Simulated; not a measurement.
# Te2Pd (Merenskyite, P-3m1): from the cell to its phonons, part 2 of 2

Wanted: phonon frequencies of Te2Pd (Merenskyite, P-3m1) and what follows from them.

DFT PBEsol, scalar-relativistic, plane waves, PAW; PAW set soft_1.

So far. Step 4 (Tight relaxation): The largest force component left is 0.074 meV/Å and the pressure is 0.001 GPa, within the tolerances set. The cell now holds 23.87 Å³/atom. Step 5 (Linear response at the zone centre): Before it was imposed, the acoustic sum rule was missed by 1.1e-4 eV/Å². Small misses are needed for a sound result but don't prove that mesh and cutoff are converged. The lowest optical mode is real, 77.7 cm⁻¹. The relaxed cell has a = 4.039, c = 5.069 Å (conventional setting).

The database entry behind the starting cell has ideal inner coordinates that were not refined, so it need not match the best structure at ambient conditions.

### Step 6. Response at finite wavevector

Stability and thermal properties need the whole zone. Linear response on a 2×2×2 q mesh gives force constants as far as a supercell of that size would.

The input, input.yaml:

```yaml
crystal:
  lattice:
    - [4.0390861248, 0.0, 0.0]
    - [-2.0195430624, 3.4979511921, 0.0]
    - [0.0, 0.0, 5.0691118518]
  atoms:
    - { symbol: Te, position: [0.3333333333, 0.6666666667, 0.2673573249] }
    - { symbol: Te, position: [0.6666666667, 0.3333333333, 0.7326426751] }
    - { symbol: Pd, position: [0.0, 0.0, 0.0] }
kpoints:
  mp_grid: { grid: [16, 16, 10] }
hamiltonian:
  xc: pbesol
  pseudopotentials: { kind: paw, paw: { folder: soft_1 }, xc_functional: pbe }
scf:
  occupations: { method: methfessel_paxton, width: 0.2 }
output:
  eigenvalues: true
phonons:
  method: dfpt
  qmesh: [2, 2, 2]
  temperatures: { t_max: 1000, t_step: 50 }
  qpath:
    path:
      - [[0.0, 0.0, 0.0], [0.5, 0.0, 0.0], [0.33333333, 0.33333333, 0.0], [0.0, 0.0, 0.0], [0.0, 0.0, 0.5], [0.5, 0.0, 0.5], [0.33333333, 0.33333333, 0.5], [0.0, 0.0, 0.5]]
      - [[0.5, 0.0, 0.5], [0.5, 0.0, 0.0]]
      - [[0.33333333, 0.33333333, 0.5], [0.33333333, 0.33333333, 0.0]]
    npoints: 10
```

Command:

```bash
dft run input.yaml --threads 4 --pin off --max-ram 8192MiB --backend cpu --events-out ev --progress --plain --runs-dir out
```

Numbers of over 12 decimals in the logs are rounded to 6 here.

The program printed:

```text
Warning: phonons: the dynamical matrix that this run interpolates holds no multipole term above the dipole-dipole one, and a site of this crystal is no centre of inversion, so its interpolated transverse optical and acoustic branches and sound speeds can stay off near Gamma, and the density of states and the thermodynamics with them. What a run solves at a wave vector of phonons.qpoints, Gamma apart, where the deck admits one, is free of this, and under fd what a larger phonons.supercell samples
[...]
Crystal: 3 atoms, lattice volume = 71.619 Å³
Basis set: ecut = 420 eV, 1397 PW (Γ), exchange–correlation on 54×54×72 points (8 copies of the dense FFT grid, shifted against one another)
Bands: 30, of which v1, the nominal top of the filled ones, is band 25 counted from 1 (24 counted from 0)
Symmetry: 12 space group operations
k-points: 264 of 2560
[...]
SCF iter   1: F=—  HF=-20715.274228 eV  |F-HF|=—  |Δ(HF+E_count)|=         —  Δρ=1.70e-1  dr2=3.25e1  ethr=3.10e-3  ⟨swp⟩=7.4  Hψ=36494  notcnv=0
[...]
SCF iter  13: F=-20711.007802 eV  HF=-20711.007802 eV  |F-HF|=3.64e-12  |Δ(HF+E_count)|=  2.18e-11  S|Δr|=    0.00e0  Δρ=9.20e-8  dr2=6.30e-12  ethr=1.00e-12  ⟨swp⟩=8.0  Hψ=43639  notcnv=0
SCF 1 converged in 13 iterations: F = -20711.007802 eV  dr2 = 6.30e-12
[...]
iter 1 solved again at ethr=1.14e-7 eV; its pass at ethr=3.10e-3 eV (dr2=5.71e-5 eV) is discarded
[...]
SCF iter   5: F=-20711.007802 eV  HF=-20711.007802 eV  |F-HF|=3.64e-12  |Δ(HF+E_count)|=  7.28e-12  S|Δr|=    0.00e0  Δρ=6.74e-8  dr2=2.24e-12  ethr=1.00e-12  ⟨swp⟩=3.9  Hψ=21887  notcnv=0
SCF 2 converged in 5 iterations: F = -20711.007802 eV  dr2 = 2.24e-12
phonons: the bands overlap, so this run is a metal and interpolates without the dipole-dipole term. If the crystal is really an insulator or semiconductor, its LO-TO splitting is missing
NSCF: frozen V_eff on 264 k-points
WARN: eigensolver did not converge (k=8): 1 band(s) unlocked after 20 sweeps at ethr=1.65e-12 eV (storage-precision floor; scheduled 1.00e-12 eV) (lowest unlocked band 29, counted from 0; max residual 6.27e-6 eV among the unlocked bands, 6.27e-6 eV over every band; other slots of this pass that fall short are told together in one closing line; warning suppressed until the next SCF loop or pass starts)
WARN: eigensolver did not converge in 44 slots of this pass, the one above among them; of largest residual over every band (k=18): 1 band(s) unlocked (lowest unlocked band 29, counted from 0; max residual 6.25e-5 eV among the unlocked bands, 6.25e-5 eV over every band); of lowest unlocked band (k=8): band 29
[...]
DFPT response loops at q = (0, 0, 0) (fractional): preconditioner auto → Kerker (q_TF=auto, 2.570 Å⁻¹) (partly filled bands, converged f_vac=0.006); β = 1.00, the filter's whole step (`scf.mixing.beta` (0.50) is not read by the response loops under this deck's `scf.mixing.preconditioner`; to damp them name `kerker` or `kerker_dos`, under which they read `scf.mixing.beta`, and type it under 1.00, their step now; both keys bind the ground state too); Broyden in place of MSR1
[...]
SCF converged after 13 iterations
[...]
Free energy (F): -20711.007802 eV
[...]
Internal energy: -20711.007774 eV  (E = F + TS)
E sigma→0 (E₀):  -20711.007795 eV
Entropy (-TS):   -0.000028 eV (-0.009 meV/atom)
Fermi energy:    13.060604 eV
[...]
--- Band table (eV; the first three rows and the last of 264) ---
  k-point 0: bands = [... 21 lower, 10.7010, 12.9764, 12.9764, 13.6498, 13.6498, 14.9797, 15.9932, 18.2004, ... 1 higher]
  k-point 1: bands = [... 21 lower, 10.7131, 12.8083, 12.8083, 13.8474, 13.8474, 14.7236, 16.0636, 18.3896, ... 1 higher]
  k-point 2: bands = [... 21 lower, 10.7523, 12.5276, 12.5276, 14.0839, 14.2136, 14.2136, 16.3341, 18.7712, ... 1 higher]
  k-point 263: bands = [... 21 lower, 9.5271, 9.8647, 10.4119, 10.5122, 15.6506, 15.6556, 19.9584, 20.1103, ... 1 higher]
--- Phonons (Γ-DFPT): 4 representative perturbations + reference (Σ response iterations 12) ---
  ASR residual: 3.724e-5 → 0.000e0 eV/Å²; symmetrization residual: 1.870e-5 eV/Å²
  ASR residual per site (eV/Å²): 3.72e-5 3.72e-5 3.68e-5
  Γ frequencies (cm⁻¹): 0.00 0.00 0.00 77.72 77.72 133.81 171.83 184.28 184.28
--- Phonons (arbitrary-q DFPT): 4 irreducible q on the 2×2×2 mesh ---
  q = [0.0000, 0.0000, 0.0000] (star 1, of the zone-centre solve; hermiticity 3.99e-6, symmetrization 8.43e-13): -0.00 -0.00 0.00 77.72 77.72 133.81 171.83 184.28 184.28
  q = [0.0000, 0.0000, -0.5000] (star 1, 4 solved perturbations in 1908 linear systems a pass and spin channel, the states on 690 of 2560 k-point pairs; hermiticity 4.06e-6, symmetrization 1.45e-11): 46.44 46.44 74.44 105.68 105.68 129.67 173.09 183.53 183.53
  q = [0.0000, -0.5000, 0.0000] (star 3, 6 solved perturbations on 690 of 2560 k-point pairs; hermiticity 1.42e-5, symmetrization 1.22e-11): 77.77 87.78 88.08 100.21 102.02 131.76 165.22 175.82 180.52
[...]
sum rule: each row above includes the acoustic sum rule's correction from the zone centre's row sums; it moved no ω² by more than (0.31 cm⁻¹)²
  mesh force constants: q→R imaginary residual 2.25e-17; ASR residual 3.724e-5 → 0.000e0 eV/Å²; symmetrization residual 3.553e-15 eV/Å²
  interpolated dispersion: 93 rows × 9 modes
  density of states and harmonic sums: on the 18×18×12 q-mesh, interpolated from the force constants of a 2×2×2 supercell (no non-analytic term)
  largest difference from the sums on the solved wave vectors: F 9.56e-2 eV, S 1.28e-4 and C_V 3.20e-5 eV/K
  zero-point energy: 0.065888 eV/cell   skipped modes (ω ≤ 0): 5, of them read as no rigid motion or as one in doubt: 2 (3.086e-3 modes/cell left out, lowest -4.52 cm⁻¹)   left out of the sums: 4.29e-4 of the cell's modes: C_V's classical limit lies that fraction below 3 k_B per atom; for a crystal, a wire or a layer, F and S can be off by more, and a phonons.interpolated_qmesh denser along its periods is the remedy for the sampling
```

The job ended after 19 min (4 threads of AMD EPYC (Zen 3), shared host; peak memory 3.6 GiB; 67 min of CPU time).

This step gave:

| Property | Result |
| --- | --- |
| sum-rule residual before enforcement | 3.72e-5 eV/Å² |
| lowest frequency on the path | -5.483 cm⁻¹ |
| highest frequency on the path or at a solved wavevector | 184.3 cm⁻¹ |
| lowest mode on the q mesh (acoustic modes at Γ apart) | 46.44 cm⁻¹ |

Frequencies (cm⁻¹) solved at each irreducible wavevector; negative means imaginary. Frequencies by wavevector, by row:

```tsv
q in reciprocal lattice units	star	mode 1	mode 2	mode 3	mode 4	mode 5	mode 6	mode 7	mode 8	mode 9
0 0 0	1	0	0	0	77.7	77.7	133.8	171.8	184.3	184.3
0 0 -0.5	1	46.4	46.4	74.4	105.7	105.7	129.7	173.1	183.5	183.5
0 -0.5 0	3	77.8	87.8	88.1	100.2	102	131.8	165.2	175.8	180.5
0 -0.5 -0.5	3	57.4	61.6	75.7	92.9	118.9	134.9	166.2	176.6	180.7
```

Interpolated from a 2×2×2 q mesh, rough between the solved points. The phonon branches at the labelled points (cm⁻¹):

```tsv
point	branch 1	branch 2	branch 3	branch 4	branch 5	branch 6	branch 7	branch 8	branch 9
Γ	0	0	0	78	78	134	172	184	184
halfway	38	48	75	96	104	127	166	181	182
M	78	88	88	100	102	132	165	176	180
halfway	84	86	91	98	107	131	164	176	180
K	85	92	92	103	103	131	164	178	178
halfway	46	58	79	104	104	126	165	180	182
Γ	0	0	0	78	78	134	172	184	184
halfway	32	32	51	93	93	133	172	184	184
A	46	46	74	106	106	130	173	184	184
halfway	41	57	76	98	120	129	168	182	182
L	57	62	76	93	119	135	166	177	181
halfway	60	75	87	92	113	131	165	175	179
H	67	91	91	100	100	126	163	176	176
halfway	44	60	78	101	118	128	167	181	181
A	46	46	74	106	106	130	173	184	184
jump to L	57	62	76	93	119	135	166	177	181
halfway	68	75	90	90	110	133	167	175	181
M	78	88	88	100	102	132	165	176	180
jump to H	67	91	91	100	100	126	163	176	176
halfway	76	91	91	102	102	128	163	177	177
K	85	92	92	103	103	131	164	178	178
```

The phonon branches as a text plot (rows in cm⁻¹):

```
    180 |************************************* *************  ***
    172 |***   ****        ***********     *****   **** ******
    165 |   ***************           *************    **********
    157 |
    149 |
    141 |
    133 |***   ********   **********   ******  ***   *******   **
    125 |   ***        ***          ***      **   ***       ***
    117 |                           ********     ****  **
    109 |    **   *******         **        **  *    **  *
    101 |   ******* *  ***       *  ***       *******     *******
     93 |  ** **  ****** **     *      *********       **** *****
     85 | ** *  ******* *  *   *       **  **  ***      * **    *
     78 |*  *  ***    **    ***   *   *  ** *   * *   ** ***  **
     70 |              ***       * * *     *  *  * * *  **  **
     62 |     *         *       *   **  ****** *  ***  **
     54 |    *            *           ** *      *
     46 |  ***           *       ****  **        ******
     38 |   *             **   **    **
     30 | **             *     *
     22 | *               *** *
     14 |* *                * *
      6 |**                *
     -2 |*                  **
         Γ      M   K        Γ    A      L    H      A|L  M|H   K
```

The phonon density of states has structure finer than the step of the table below, so its rows give means over 5 cm⁻¹, whole bins alone (the curve runs from -5 to 185 cm⁻¹). Peaks (cm⁻¹: height): 91.0: 0.169, 101.0: 0.107, 129.0: 0.189, 165.0: 0.224, 181.0: 0.379.

Tetrahedra on a 18×18×12 mesh, mean over bins of 2 cm-1. Interpolated from a 2×2×2 q mesh, rough between the solved points. Table of phonon density of states by wavenumber; means over each step:

```tsv
wavenumber (cm⁻¹)	phonon density of states (1/cm⁻¹/cell)
0	3.0e-4
5	5.4e-4
10	9.2e-4
15	0.00198
20	0.00367
25	0.00528
30	0.00801
35	0.0130
40	0.0255
45	0.0387
50	0.0367
55	0.0477
60	0.0597
65	0.0560
70	0.0499
75	0.0476
80	0.0485
85	0.0547
90	0.116
95	0.0866
100	0.0985
105	0.0744
110	0.0657
115	0.0429
120	0.0173
125	0.0451
130	0.137
135	0.0185
140	0
145	0
150	0
155	0
160	0.00643
165	0.140
170	0.0505
175	0.0949
180	0.239
```

The partial phonon density of states has structure finer than the step of the table below, so its rows give means over 5 cm⁻¹, whole bins alone (the curve runs from -13.6 to 200 cm⁻¹). Peaks (cm⁻¹: height): Pd 166.3: 0.100, 181.0: 0.171; Te 91.1: 0.117, 128.7: 0.136, 166.3: 0.0432, 181.0: 0.0719.

Phonopy on the run's constants, 17x17x11 mesh, Gaussian sigma 2.0 cm-1. Interpolated from a 2×2×2 q mesh, rough between the solved points. Partial phonon density of states against wavenumber; means over each step; values in 1/cm⁻¹/cell:

```tsv
wavenumber (cm⁻¹)	Pd	Te
-10	5.6e-6	1.8e-5
-5	1.4e-4	3.7e-4
0	1.1e-4	2.8e-4
5	3.8e-5	1.0e-4
10	2.5e-4	6.4e-4
15	5.9e-4	0.00151
20	0.00134	0.00336
25	0.00138	0.00350
30	0.00219	0.00554
35	0.00403	0.0101
40	0.00735	0.0188
45	0.0101	0.0265
50	0.0106	0.0283
55	0.0126	0.0341
60	0.0159	0.0429
65	0.0149	0.0402
70	0.0132	0.0355
75	0.0127	0.0355
80	0.0112	0.0374
85	0.00984	0.0479
90	0.0106	0.0989
95	0.00600	0.0870
100	0.00485	0.0868
105	0.00613	0.0733
110	0.00621	0.0566
115	0.00481	0.0372
120	0.00208	0.0190
125	2.6e-4	0.0535
130	3.9e-4	0.117
135	9.0e-5	0.0272
140	6.0e-7	5.8e-4
145	0	0
150	0	0
155	5.3e-5	2.1e-5
160	0.0131	0.00548
165	0.0838	0.0359
170	0.0444	0.0178
175	0.0762	0.0241
180	0.153	0.0611
185	0.0590	0.0249
190	0.00133	5.6e-4
195	6.0e-7	0
```

Symmetry leaves 4 wavevectors to solve. The lowest mode among them, the acoustic zeros apart, lies at q = (0, 0, -0.5) and is real, 46.4 cm⁻¹. Between them the interpolated path dips to 5i cm⁻¹.

### Step 7. Results

```yaml
space_group_after_relaxation_within_0p01_a: P-3m1
volume_per_atom: 23.9 Å³
electronic_character: no gap on this mesh
highest_optical_mode_at_the_zone_centre_no_lo_to_term: 184 cm⁻¹
lowest_optical_zone_centre_mode: 77.7 cm⁻¹
lowest_mode_on_the_q_mesh_acoustic_modes_at_gamma_apart: 46.4 cm⁻¹
highest_frequency_on_the_path_or_at_a_solved_wavevector: 184 cm⁻¹
imaginary_modes_on_the_2x2x2_q_mesh: none
```

What this shows: No mode is imaginary at the 4 irreducible wavevectors solved, but between them the interpolated path dips to 5.5i cm⁻¹, so stability is not settled. The optical modes at Γ span 78 to 184 cm⁻¹. The highest mode in this list at Γ, 184.3 cm⁻¹, is mostly motion of Pd (71 % of the kinetic energy). The q mesh stands for a supercell only 8.1 Å across, so branches between the solved wavevectors are rough. With no gap, or one that is small against the smearing, the frequencies hang on the k mesh and the smearing, most of all near Kohn anomalies. Spin-orbit coupling is left out, which can matter for the heavy elements here. The PAW files were made for PBE and serve the other functionals too. A phonon run warned that its eigensolver left some bands unconverged in a pass. These are harmonic frequencies at zero temperature: anharmonic shifts, linewidths and thermal expansion are left out.

Comparison with the measured values:

```
                                      quantity  measured  PBEsol, PAW; PAW set soft_1
                        lattice constant a (Å)    4.0368               4.039 (+0.1 %)
                        lattice constant c (Å)    5.1319               5.069 (-1.2 %)
     Raman mode, Eg, in-plane Te motion (cm⁻¹)      75.4                  78 (+3.1 %)
Raman mode, A1g, out-of-plane Te motion (cm⁻¹)     133.2                 134 (+0.5 %)
```

Measured values from arxiv:1704.07194 (2017) and arxiv:2012.13054 (2020).

**Verdict.** The lattice constant a is off by +0.1 %: good agreement. The lattice constant c is off by -1.2 %: fair agreement. The Raman mode is off by +3.1 %: fair agreement. The Raman mode is off by +0.5 %: good agreement. The grades are ours: good and fair within 0.7 and 1.5 % for the lattice constant a, 0.8 and 2 % for the lattice constant c and 3 and 7 % for the Raman mode. For lattice constants and Raman mode the calculation has a static lattice, without zero-point motion or thermal expansion (measured at up to 300 K). Limits of convergence are named above.

[Logs are printed without paths, hosts, clocks, repeated set-up lines and the standing remarks that a program may print on its own settings, such as how far it seeks lower states.]

[Hosts, paths, dates, database ids (printed as entryN), source tags and the programs' standing remarks are cut or masked in the printed files.]
